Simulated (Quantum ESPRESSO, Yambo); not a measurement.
A series of runs on PbO (Massicot).

```xyz
8
Lattice="5.8931 0.0000 0.0000 0.0000 5.4904 0.0000 0.0000 0.0000 4.7528" Properties=species:S:1:pos:R:3 pbc="T T T"
Pb    1.3536    5.4267    1.1882
Pb    4.5395    0.0637    3.5646
Pb    1.3536    2.8089    3.5646
Pb    4.5395    2.6815    1.1882
O     5.0993    0.5035    1.1882
O     0.7938    4.9869    3.5646
O     5.0993    2.2417    3.5646
O     0.7938    3.2487    1.1882
```

The cell and positions come from the Crystallography Open Database and are kept as given unless a step says otherwise. Spin-orbit coupling is left out unless a run names it.

G0W0 on PBEsol (2×2×4 mesh, Godby-Needs plasmon pole) with the screening cutoff raised and the other setting held. Program: Yambo 5.3.0.

| run | 1000 × cutoff^(−3/2) (eV^(−3/2)) | G0W0 gap (eV) |
| --- | --- | --- |
| 131 bands, screening to 190.5 eV | 0.3803 | 2.911 |
| 131 bands, screening to 122.5 eV | 0.7376 | 2.921 |
| 131 bands, screening to 61.2 eV | 2.089 | 2.928 |
| 131 bands, screening to 40.8 eV | 3.837 | 2.956 |

Q: Fit the values against 1000 × cutoff^(−3/2) by a straight line and predict the withheld run, 131 bands, screening to 149.7 eV (1000 × cutoff^(−3/2) = 0.546). How good is the prediction?

Least squares: the means are x = 1.761 and y = 2.929 eV; Σ(x − x̄)(y − ȳ) = 0.08753 and Σ(x − x̄)² = 7.372, so the slope is 0.01187.

G0W0: 2.908 +0.01187 x eV, with an r.m.s. residual of 0.003 eV. It predicts 2.915 eV; the run gave 2.918 eV, a miss of +0.003 eV, 7 % of the range of the series. The prediction is good.

With all rows in place the slope between neighbours lies between +0.005088 and +0.03684, so the series is no line and its intercept is not to be trusted; the two rows nearest to it give 2.897 eV.

Bands and cutoff are coupled, so one setting never gives the basis limit.

Limits: not at the basis limit; no spin-orbit coupling; coarse k mesh.

Wall times in the study that this comes from, which may hold more runs than are used here (PBEsol, PbO, 8 atoms, cutoff 76 Ry), on shared hosts:

| program | run | k-mesh | bands | screening cutoff | frequencies | hardware | wall time |
| --- | --- | --- | --- | --- | --- | --- | --- |
| Quantum ESPRESSO's pw.x | SCF | 4×4×4 | – | – | – | 8 MPI ranks of AMD EPYC 7R43 (Zen 3) | 92 s |
| Quantum ESPRESSO's pw.x | states at fixed density | 2×2×4 | 354 | – | – | 8 MPI ranks of AMD EPYC 7R43 (Zen 3) | 96 s |

Each time is that of one step. Some steps read the files of earlier runs, which need not all be listed here.

[Paths, hosts, dates, memory and timing lines, banners, echoed tables and standing remarks are left out of the program output.]

[Logs are printed without paths, hosts, clocks, repeated set-up lines and the standing remarks that a program may print on its own settings, such as how far it seeks lower states.]

[Runs of the session that timed out or met a known fault of the program may be left out.]

[Hosts, paths, dates, database ids (printed as entryN), source tags and the programs' standing remarks are cut or masked in the printed files.]

[This study's Quantum ESPRESSO runs used version 7.5.]
